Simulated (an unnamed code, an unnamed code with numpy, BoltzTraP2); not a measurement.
# ZnO: band edges, effective masses and transport, part 2 of 3

Wanted: the gap, valleys, effective masses and constant-relaxation-time transport of ZnO.

unnamed code; DFT PBE, scalar-relativistic, plane waves, PAW.

So far, gap on the ground-state mesh (eV): step 2 (a first look on a coarse mesh) 0.803; step 3 (relaxing the atoms, k-mesh 9×9×6, smearing width 0.02 eV) 0.804.

## (4) Bands over the whole zone

Transport needs the bands over the whole zone. They are solved at fixed density on 24×24×12 points, with empty bands.

input.yaml

```yaml
crystal:
  lattice:
    - [3.2493078425, 0.0, 0.0]
    - [-1.6246539213, 2.8139831364, 0.0]
    - [0.0, 0.0, 5.205709]
  atoms:
    - { symbol: Zn, position: [0.3333333333, 0.6666666667, 0.4989844653] }
    - { symbol: Zn, position: [0.6666666667, 0.3333333333, -0.0010155347] }
    - { symbol: O, position: [0.6666666667, 0.3333333333, 0.3800255347] }
    - { symbol: O, position: [0.3333333333, 0.6666666667, 0.8800255347] }
kpoints:
  mp_grid: { grid: [9, 9, 6] }
  band_path:
    path:
      - [[0.0, 0.0, 0.0], [0.5, 0.0, 0.0], [0.33333333, 0.33333333, 0.0], [0.0, 0.0, 0.0], [0.0, 0.0, 0.5], [0.5, 0.0, 0.5], [0.33333333, 0.33333333, 0.5], [0.0, 0.0, 0.5]]
      - [[0.5, 0.0, 0.5], [0.5, 0.0, 0.0]]
      - [[0.33333333, 0.33333333, 0.5], [0.33333333, 0.33333333, 0.0]]
    npoints: 8
hamiltonian:
  xc: pbe
scf:
  occupations: { method: gaussian, width: 0.01 }
  n_extra_bands: 10
output:
  eigenvalues: true
  boltztrap: { nscf_kmesh: [24, 24, 12] }
checkpoint:
  read: start.run
  write: ck
  compress: false
  write_wavefunctions: false
  write_every: 100000
```

The run is started by

```
dft run input.yaml --threads 2 --pin off --max-ram 5120MiB --backend cpu --events-out ev --progress --plain --runs-dir out
```

Numbers of over 12 decimals in the logs are rounded to 6 here.

Log:

```text
Warning: checkpoint.read: basis.xc_grid differs: saved 2, current 1 (points along each axis for each point of the dense box; where the key is left out runs that use forces, runs that use the stress, dielectric runs by a finite field, finite-displacement phonons, runs of phonons.displacement_patterns under a GGA or a meta-GGA, phonons by method: dfpt, dielectric runs by the response, runs on support functions, runs on [...]
[...]
Crystal: 4 atoms, lattice volume = 47.598 Å³
Basis set: ecut = 420 eV, 941 PW (Γ)
Bands: 28, of which v1, the nominal top of the filled ones, is band 18 counted from 1 (17 counted from 0)
Symmetry: 12 space group operations
[...]
k-points: 48 of 486 (time reversal used)
[...]
SCF iter   2: F=-7773.667299 eV  HF=-7773.667299 eV  |F-HF|=3.62e-9  |Δ(HF+E_count)|=   1.21e-7  Δρ=4.63e-6  dr2=2.63e-9  ethr=2.74e-11  ⟨swp⟩=3.9  Hψ=3866  notcnv=0
SCF 1 converged in 2 iterations: F = -7773.667299 eV  dr2 = 2.63e-9
[...]
NSCF: frozen V_eff on 75 k-points
[...]
SCF converged after 2 iterations
Free energy (F): -7773.667299 eV
[...]
Internal energy: -7773.667299 eV  (E = F + TS)
E sigma→0 (E₀):  -7773.667299 eV
Fermi energy:    7.626802 eV
[...]
--- Band table (eV; the first three rows and the last of 48) ---
  k-point 0: bands = [... 14 lower, 6.4320, 7.1373, 7.2250, 7.2250, 8.0285, 12.4426, 15.4797, 20.0965, ... 6 higher]
  k-point 1: bands = [... 14 lower, 6.4862, 6.5855, 7.1726, 7.1726, 8.6720, 12.2118, 15.6858, 20.0991, ... 6 higher]
  k-point 2: bands = [... 14 lower, 6.6337, 6.6337, 7.0305, 7.0305, 9.6769, 11.5851, 16.3014, 18.7690, ... 6 higher]
  k-point 47: bands = [... 14 lower, 4.5278, 4.5278, 6.0041, 6.0041, 15.2475, 15.2475, 15.2611, 15.2611, ... 6 higher]
```

Wall time 19 s (2 threads of Arm Neoverse V2, shared host); peak memory 0.47 GiB.

Numbers from this step:

```
free energy                         : -7773.6673 eV
gap on the ground-state mesh        : 0.8036 eV
direct gap on the ground-state mesh : 0.8036 eV
```

The electronic bands at the labelled points (eV, zero at the Fermi level of the run; v1 is the highest filled band, c1 the lowest empty one):

| point | v4 | v3 | v2 | v1 | c1 | c2 |
| --- | --- | --- | --- | --- | --- | --- |
| Γ | -1.20 | -0.49 | -0.40 | -0.40 | 0.40 | 4.82 |
| halfway | -2.12 | -1.90 | -0.91 | -0.80 | 2.87 | 6.63 |
| M | -3.22 | -2.67 | -1.67 | -1.25 | 5.39 | 6.47 |
| halfway | -3.57 | -2.78 | -1.93 | -1.61 | 6.06 | 7.07 |
| K | -3.93 | -2.31 | -2.31 | -2.14 | 7.29 | 7.29 |
| halfway | -2.69 | -2.12 | -1.06 | -1.02 | 3.44 | 7.03 |
| Γ | -1.20 | -0.49 | -0.40 | -0.40 | 0.40 | 4.82 |
| halfway | -1.08 | -1.08 | -0.52 | -0.52 | 1.54 | 4.31 |
| A | -0.79 | -0.79 | -0.79 | -0.79 | 3.07 | 3.07 |
| halfway | -1.70 | -1.70 | -1.34 | -1.34 | 4.39 | 4.39 |
| L | -1.92 | -1.92 | -1.75 | -1.75 | 5.34 | 5.34 |
| halfway | -2.54 | -2.54 | -1.65 | -1.65 | 6.11 | 6.11 |
| H | -3.10 | -3.10 | -1.62 | -1.62 | 7.62 | 7.62 |
| halfway | -1.79 | -1.79 | -1.60 | -1.60 | 4.78 | 4.78 |
| A | -0.79 | -0.79 | -0.79 | -0.79 | 3.07 | 3.07 |
| jump to L | -1.92 | -1.92 | -1.75 | -1.75 | 5.34 | 5.34 |
| halfway | -2.63 | -2.44 | -1.52 | -1.44 | 5.11 | 6.12 |
| M | -3.22 | -2.67 | -1.67 | -1.25 | 5.39 | 6.47 |
| jump to H | -3.10 | -3.10 | -1.62 | -1.62 | 7.62 | 7.62 |
| halfway | -3.81 | -2.43 | -1.96 | -1.96 | 7.39 | 7.39 |
| K | -3.93 | -2.31 | -2.31 | -2.14 | 7.29 | 7.29 |

The path shows a direct gap of 0.80 eV (valence top at Γ, conduction bottom at Γ).

## (5) Curvature at the band edges

The curvature is taken from levels at small steps around each extremum, in 13 directions and at two step lengths.

input.yaml, the sections that differ from step 4:

```yaml
kpoints:
  mp_grid: { grid: [9, 9, 6] }
output:
  eigenvalues: true
  eigenstates:
    kpoints:
      - [0.0, 0.0, 0.0]
      - [0.004137147, -0.002068574, 0.0]
      - [0.0, 0.003582875, 0.0]
      - [0.0, 0.0, 0.006628115]
      - [0.002925405, 0.001070772, 0.0]
      - [0.002925405, -0.003996177, 0.0]
      - [0.002925405, -0.001462702, 0.004686785]
      - [0.002925405, -0.001462702, -0.004686785]
      [... 98 more points cut here ...]
# crystal, hamiltonian, scf, checkpoint: as in step 4
```

Log:

```text
[...]
Crystal: 4 atoms, lattice volume = 47.598 Å³
Basis set: ecut = 420 eV, 941 PW (Γ)
Bands: 28, of which v1, the nominal top of the filled ones, is band 18 counted from 1 (17 counted from 0)
Symmetry: 12 space group operations
[...]
k-points: 48 of 486 (time reversal used)
[...]
SCF iter   2: F=-7773.667299 eV  HF=-7773.667299 eV  |F-HF|=3.62e-9  |Δ(HF+E_count)|=   1.21e-7  Δρ=4.63e-6  dr2=2.63e-9  ethr=2.74e-11  ⟨swp⟩=3.9  Hψ=3866  notcnv=0
SCF 1 converged in 2 iterations: F = -7773.667299 eV  dr2 = 2.63e-9
[...]
SCF converged after 2 iterations
Free energy (F): -7773.667299 eV
[...]
Internal energy: -7773.667299 eV  (E = F + TS)
E sigma→0 (E₀):  -7773.667299 eV
Fermi energy:    7.626802 eV
[...]
--- Band table (eV; the first three rows and the last of 48) ---
  k-point 0: bands = [... 14 lower, 6.4320, 7.1373, 7.2250, 7.2250, 8.0285, 12.4426, 15.4797, 20.0965, ... 6 higher]
  k-point 1: bands = [... 14 lower, 6.4862, 6.5855, 7.1726, 7.1726, 8.6720, 12.2118, 15.6858, 20.0991, ... 6 higher]
  k-point 2: bands = [... 14 lower, 6.6337, 6.6337, 7.0305, 7.0305, 9.6769, 11.5851, 16.3014, 18.7690, ... 6 higher]
  k-point 47: bands = [... 14 lower, 4.5278, 4.5278, 6.0041, 6.0041, 15.2475, 15.2475, 15.2611, 15.2611, ... 6 higher]
```

The job ended after 6.2 s (2 threads; peak memory 0.35 GiB).

Numbers from this step:

- gap: 0.8036 eV
- least direct gap at the extrema: 0.8036 eV

Principal masses from central differences at 0.008 and 0.03 1/Å; none where several bands meet, where no mass tensor could be fitted or where the gap at the point is too small for a parabola. Band extrema:

| band | point | k1 | k2 | k3 | valleys in the zone | degeneracy | E - E_VBM (eV) | direct gap there (eV) | m1 (m_e) | m2 (m_e) | m3 (m_e) | DOS mass of one valley (m_e) | conductivity mass (m_e) | non-parabolicity (1/eV) |
| --- | --- | --- | --- | --- | --- | --- | --- | --- | --- | --- | --- | --- | --- | --- |
| conduction | Γ | 0 | 0 | 0 | 1 | 1 | 0.8036 | 0.8036 | 0.145 | 0.145 | 0.148 | 0.146 | 0.146 | - |
| valence | Γ | 0 | 0 | 0 | 1 | 2 | 0 | 0.8036 | - | - | - | - | - | - |

Cartesian directions of the cell. Directional masses, by row:

| band | point | branch from the edge | offset from the edge (eV) | m along 100 (m_e) | m along 010 (m_e) | m along 001 (m_e) | m along 110 (m_e) | m along 101 (m_e) | m along 011 (m_e) | m along 111 (m_e) |
| --- | --- | --- | --- | --- | --- | --- | --- | --- | --- | --- |
| conduction | Γ | 1 | 0 | 0.145 | 0.145 | 0.148 | 0.145 | 0.146 | 0.146 | 0.146 |
| valence | Γ | 1 | 0 | 2.21 | 2.19 | 2.92 | 2.18 | 2.49 | 2.49 | 2.25 |
| valence | Γ | 2 | 0 | 0.161 | 0.161 | 2.92 | 0.161 | 0.307 | 0.307 | 0.236 |
| valence | Γ | 3 | 0.0877 | 2.24 | 2.24 | 0.163 | 2.24 | 0.304 | 0.304 | 0.429 |

Band alignment, in eV, zero at the valence-band maximum:

|  | energy (eV) |
| --- | --- |
| conduction Γ | 0.80 |
| valence Γ | 0.00 |
| valence Γ | 0.00 |
| valence Γ | -0.09 |

The refined gap is 0.804 eV, within a few meV of the value on the ground-state mesh.

## (6) Transport from the interpolated bands

Boltzmann transport with one relaxation time: doping only moves the chemical potential, and τ drops out of the Seebeck and Hall coefficients.

This step: DFT PBE, scalar-relativistic, plane waves, PAW (unnamed code with numpy post-processing).

This step gave:

```
hole density-of-states mass at 300 K     : 2.97 m_e, all valleys
electron density-of-states mass at 300 K : 0.154 m_e, all valleys; rough where light
gap used                                 : 0.8036 eV
```

Rigid bands, constant relaxation time; rows that the mesh does not resolve are left out; y agrees with x. Transport, by row, the first 40 of 45 rows:

| T (K) | doping (cm^-3, + holes) | mu - E_VBM (eV) | S x (uV/K) | S z (uV/K) | sigma/tau x (1/(Ω m s)) | sigma/tau z (1/(Ω m s)) | kappa_e/tau x (W/(m K s)) | kappa_e/tau z (W/(m K s)) | S² sigma/tau x (W/(m K² s)) | S² sigma/tau z (W/(m K² s)) | R_H, B along z (cm³/C) | Lorenz number (1e-8 V²/K²) | conductivity mass (m_e) | minority/majority carriers | mean S with tau ~ 1/DOS (uV/K) |
| --- | --- | --- | --- | --- | --- | --- | --- | --- | --- | --- | --- | --- | --- | --- | --- |
| 300 | -1.00e21 | 1.97 | -10.1 | -10.6 | 5.98e19 | 6.25e19 | 4.39e14 | 4.56e14 | 6.05e9 | 7.04e9 | -0.00625 | 2.44 | 0.464 | 1.00e-34 | -2.1 |
| 300 | -3.00e20 | 1.47 | -16.4 | -16.3 | 2.47e19 | 2.54e19 | 1.81e14 | 1.85e14 | 6.65e9 | 6.73e9 | -0.0209 | 2.43 | 0.339 | 8.60e-26 | -2.6 |
| 300 | -1.00e20 | 1.185 | -28.7 | -28.4 | 1.07e19 | 1.10e19 | 7.70e13 | 7.97e13 | 8.82e9 | 8.87e9 | -0.0625 | 2.41 | 0.261 | 1.60e-20 | -9.5 |
| 300 | -3.00e19 | 0.9981 | -53.9 | -54.9 | 4.00e18 | 4.04e18 | 2.78e13 | 2.82e13 | 1.16e10 | 1.22e10 | -0.209 | 2.32 | 0.211 | 7.30e-17 | -23 |
| 300 | -1.00e19 | 0.9002 | -96.9 | -99.1 | 1.52e18 | 1.51e18 | 9.89e12 | 9.83e12 | 1.43e10 | 1.48e10 | -0.629 | 2.17 | 0.186 | 9.70e-15 | -64.3 |
| 300 | -1.00e18 | 0.7983 | -255.4 | -257 | 1.70e17 | 1.66e17 | 9.55e11 | 9.44e11 | 1.11e10 | 1.10e10 | -6.25 | 1.88 | 0.167 | 5.00e-12 | -210.9 |
| 300 | -1.00e17 | 0.7338 | -448.4 | -450.4 | 1.73e16 | 1.68e16 | 9.46e10 | 9.30e10 | 3.47e9 | 3.41e9 | -62.4 | 1.83 | 0.165 | 6.00e-10 | -401.7 |
| 300 | 1.00e17 | 0.185 | 830.3 | 848.6 | 1.63e15 | 1.02e15 | 9.13e9 | 6.48e9 | 1.13e9 | 7.34e8 | 123 | 1.92 | 1.97 | 6.20e-10 | 776.8 |
| 300 | 1.00e18 | 0.1254 | 631.9 | 650.2 | 1.63e16 | 1.02e16 | 9.13e10 | 6.48e10 | 6.52e9 | 4.31e9 | 12.3 | 1.92 | 1.97 | 6.10e-12 | 578.5 |
| 300 | 3.00e18 | 0.0969 | 537.4 | 555.7 | 4.90e16 | 3.06e16 | 2.74e11 | 1.94e11 | 1.41e10 | 9.45e9 | 4.09 | 1.93 | 1.97 | 6.80e-13 | 484 |
| 300 | 1.00e19 | 0.0653 | 434.1 | 452.5 | 1.63e17 | 1.02e17 | 9.15e11 | 6.50e11 | 3.07e10 | 2.09e10 | 1.22 | 1.93 | 1.98 | 6.00e-14 | 381 |
| 300 | 3.00e19 | 0.0356 | 340.9 | 359.3 | 4.87e17 | 3.06e17 | 2.76e12 | 1.96e12 | 5.66e10 | 3.96e10 | 0.4 | 1.95 | 1.98 | 6.30e-15 | 288.2 |
| 300 | 1.00e20 | 0 | 242 | 260.6 | 1.60e18 | 1.03e18 | 9.33e12 | 6.65e12 | 9.36e10 | 6.97e10 | 0.113 | 2 | 2 | 4.80e-16 | 190.9 |
| 300 | 3.00e20 | -0.0403 | 161 | 179.1 | 4.59e18 | 3.11e18 | 2.87e13 | 2.08e13 | 1.19e11 | 9.96e10 | 0.033 | 2.12 | 2.07 | 3.40e-17 | 112.7 |
| 300 | 1.00e21 | -0.1061 | 96.8 | 109.5 | 1.39e19 | 1.06e19 | 9.51e13 | 7.35e13 | 1.30e11 | 1.27e11 | 0.00825 | 2.29 | 2.2 | 7.90e-19 | 58.3 |
| 600 | -3.00e20 | 1.464 | -33.7 | -33.3 | 2.45e19 | 2.52e19 | 3.54e14 | 3.64e14 | 2.79e10 | 2.80e10 | -0.0209 | 2.41 | 0.341 | 6.90e-13 | -6.6 |
| 600 | -1.00e20 | 1.176 | -56.9 | -57.2 | 1.05e19 | 1.08e19 | 1.46e14 | 1.50e14 | 3.39e10 | 3.55e10 | -0.063 | 2.32 | 0.266 | 5.40e-10 | -19.5 |
| 600 | -3.00e19 | 0.9828 | -103.3 | -105 | 3.83e18 | 3.89e18 | 4.93e13 | 5.01e13 | 4.09e10 | 4.29e10 | -0.211 | 2.14 | 0.219 | 7.60e-8 | -54.9 |
| 600 | -1.00e19 | 0.8737 | -169 | -171.3 | 1.42e18 | 1.42e18 | 1.69e13 | 1.70e13 | 4.04e10 | 4.16e10 | -0.634 | 1.99 | 0.199 | 1.90e-6 | -118.9 |
| 600 | -3.00e18 | 0.7897 | -259.3 | -261.8 | 4.46e17 | 4.44e17 | 5.07e12 | 5.10e12 | 3.00e10 | 3.04e10 | -2.11 | 1.9 | 0.19 | 3.20e-5 | -207.5 |
| 600 | -1.00e18 | 0.7263 | -349.6 | -352.2 | 1.51e17 | 1.50e17 | 1.69e12 | 1.70e12 | 1.85e10 | 1.86e10 | -6.34 | 1.87 | 0.187 | 3.30e-4 | -296.9 |
| 600 | -1.00e17 | 0.6058 | -537.8 | -541.7 | 1.58e16 | 1.56e16 | 2.66e11 | 2.44e11 | 4.57e9 | 4.59e9 | -60.9 | 2.74 | - | 0.032 | -490 |
| 600 | 1.00e17 | 0.4285 | 480.9 | 387.2 | 2.01e15 | 1.61e15 | 7.45e11 | 6.94e11 | 4.65e8 | 2.42e8 | -70 | 64.5 | - | 0.033 | -734.9 |
| 600 | 1.00e18 | 0.3111 | 731.7 | 750.3 | 1.46e16 | 1.07e16 | 2.72e11 | 2.38e11 | 7.79e9 | 6.04e9 | 9.54 | 3.27 | 2.12 | 3.50e-4 | 256.6 |
| 600 | 3.00e18 | 0.2543 | 642.9 | 663.6 | 4.35e16 | 3.20e16 | 5.49e11 | 4.42e11 | 1.80e10 | 1.41e10 | 3.27 | 2.16 | 2.13 | 3.90e-5 | 523.4 |
| 600 | 1.00e19 | 0.1917 | 540 | 560.9 | 1.45e17 | 1.07e17 | 1.73e12 | 1.37e12 | 4.22e10 | 3.36e10 | 0.984 | 2.03 | 2.13 | 3.50e-6 | 474.5 |
| 600 | 3.00e19 | 0.1342 | 446 | 466.8 | 4.34e17 | 3.20e17 | 5.15e12 | 4.09e12 | 8.62e10 | 6.98e10 | 0.326 | 2.02 | 2.14 | 3.80e-7 | 385.6 |
| 600 | 1.00e20 | 0.0692 | 344.4 | 364.7 | 1.44e18 | 1.07e18 | 1.72e13 | 1.37e13 | 1.70e11 | 1.42e11 | 0.0964 | 2.03 | 2.14 | 3.20e-8 | 285.3 |
| 600 | 3.00e20 | 0.0049 | 255.5 | 274.6 | 4.24e18 | 3.23e18 | 5.15e13 | 4.13e13 | 2.77e11 | 2.44e11 | 0.031 | 2.05 | 2.17 | 3.10e-9 | 198.7 |
| 600 | 1.00e21 | -0.0815 | 168.5 | 183.8 | 1.36e19 | 1.10e19 | 1.70e14 | 1.41e14 | 3.85e11 | 3.71e11 | 0.00878 | 2.1 | 2.22 | 1.80e-10 | 119.7 |
| 900 | -3.00e20 | 1.454 | -50.7 | -50.3 | 2.43e19 | 2.50e19 | 5.15e14 | 5.31e14 | 6.23e10 | 6.33e10 | -0.0211 | 2.36 | 0.345 | 2.00e-8 | -11.5 |
| 900 | -1.00e20 | 1.161 | -84.2 | -84.6 | 1.02e19 | 1.05e19 | 2.05e14 | 2.10e14 | 7.25e10 | 7.54e10 | -0.0636 | 2.22 | 0.273 | 2.60e-6 | -33.1 |
| 900 | -3.00e19 | 0.9567 | -145.3 | -147 | 3.63e18 | 3.70e18 | 6.70e13 | 6.81e13 | 7.67e10 | 7.99e10 | -0.213 | 2.05 | 0.231 | 1.20e-4 | -86.6 |
| 900 | -1.00e19 | 0.8305 | -220.9 | -223.2 | 1.31e18 | 1.32e18 | 2.32e13 | 2.35e13 | 6.40e10 | 6.60e10 | -0.64 | 1.97 | 0.215 | 0.0018 | -161.4 |
| 900 | -3.00e18 | 0.7228 | -311.9 | -315 | 4.17e17 | 4.19e17 | 8.68e12 | 8.49e12 | 4.06e10 | 4.16e10 | -2.08 | 2.29 | 0.207 | 0.024 | -254.9 |
| 900 | -1.00e18 | 0.6453 | -372 | -378.5 | 1.67e17 | 1.67e17 | 7.10e12 | 6.42e12 | 2.31e10 | 2.39e10 | -5.16 | 4.58 | - | 0.17 | -333.4 |
| 900 | -1.00e17 | 0.5829 | -360.6 | -380.2 | 8.14e16 | 8.04e16 | 1.04e13 | 8.97e12 | 1.06e10 | 1.16e10 | -9.9 | 13.6 | - | 0.82 | -399.9 |
| 900 | 1.00e17 | 0.5672 | -333.7 | -360 | 6.92e16 | 6.79e16 | 1.18e13 | 1.02e13 | 7.70e9 | 8.80e9 | -11.2 | 18.2 | - | 0.82 | -416.6 |
| 900 | 1.00e18 | 0.5062 | -56.2 | -117.1 | 4.48e16 | 4.17e16 | 1.73e13 | 1.56e13 | 1.42e8 | 5.72e8 | -11.4 | 42.5 | - | 0.17 | -478 |
| 900 | 3.00e18 | 0.4334 | 425.5 | 387.8 | 5.32e16 | 4.51e16 | 1.49e13 | 1.46e13 | 9.62e9 | 6.78e9 | -1.61 | 32.6 | 1.72 | 0.026 | -519.7 |

Mean of the diagonal. Table of Seebeck coefficient by p-type doping:

| p-type doping (cm^-3) | 300 K (μV/K) | 600 K (μV/K) | 900 K (μV/K) |
| --- | --- | --- | --- |
| 1.0e17 | 836 | 450 | -342 |
| 1.0e18 | 638 | 738 | -76.5 |
| 3.0e18 | 544 | 650 | 413 |
| 1.0e19 | 440 | 547 | 573 |
| 3.0e19 | 347 | 453 | 510 |
| 1.0e20 | 248 | 351 | 411 |
| 3.0e20 | 167 | 262 | 319 |
| 1.0e21 | 101 | 174 | 223 |

Density of states against energy, zero at the valence-band maximum; read off at these points:

| energy (eV) | density of states (states/eV/cell) |
| --- | --- |
| -1.40 | 3.68 |
| -1.24 | 6.04 |
| -1.20 | 5.50 |
| -1.08 | 5.99 |
| -1.00 | 4.98 |
| -0.80 | 3.75 |
| -0.60 | 2.56 |
| -0.40 | 1.78 |
| -0.20 | 1.12 |
| 0.00 | 0.048 |
| 0.20 | 0 |
| 0.40 | 0 |
| 0.60 | 0 |
| 0.80 | 0 |
| 1.00 | 0.01 |
| 1.20 | 0.0260 |
| 1.40 | 0.0460 |
| 1.60 | 0.056 |
| 1.80 | 0.08 |
| 2.00 | 0.087 |
| 2.20 | 0.111 |

The hot, lightly doped rows show conduction by both carriers. Its onset is set by the gap, which a semilocal level does not get right.

Settings: bands on 24×24×12 points, 2657 star functions (5 a point), sums on 135×135×72; no shift of the gap.

The thermal density-of-states mass of electrons, 0.15 mₑ, agrees with 0.15 mₑ from the curvature and the valley count.

[end of part 2 of 3]

[Launcher and loader lines and one remark on files are left out of these logs.]

[Logs are printed without paths, hosts, clocks, repeated set-up lines and the standing remarks that a program may print on its own settings, such as how far it seeks lower states.]

[Hosts, paths, dates, database ids (printed as entryN), source tags and the programs' standing remarks are cut or masked in the printed files.]
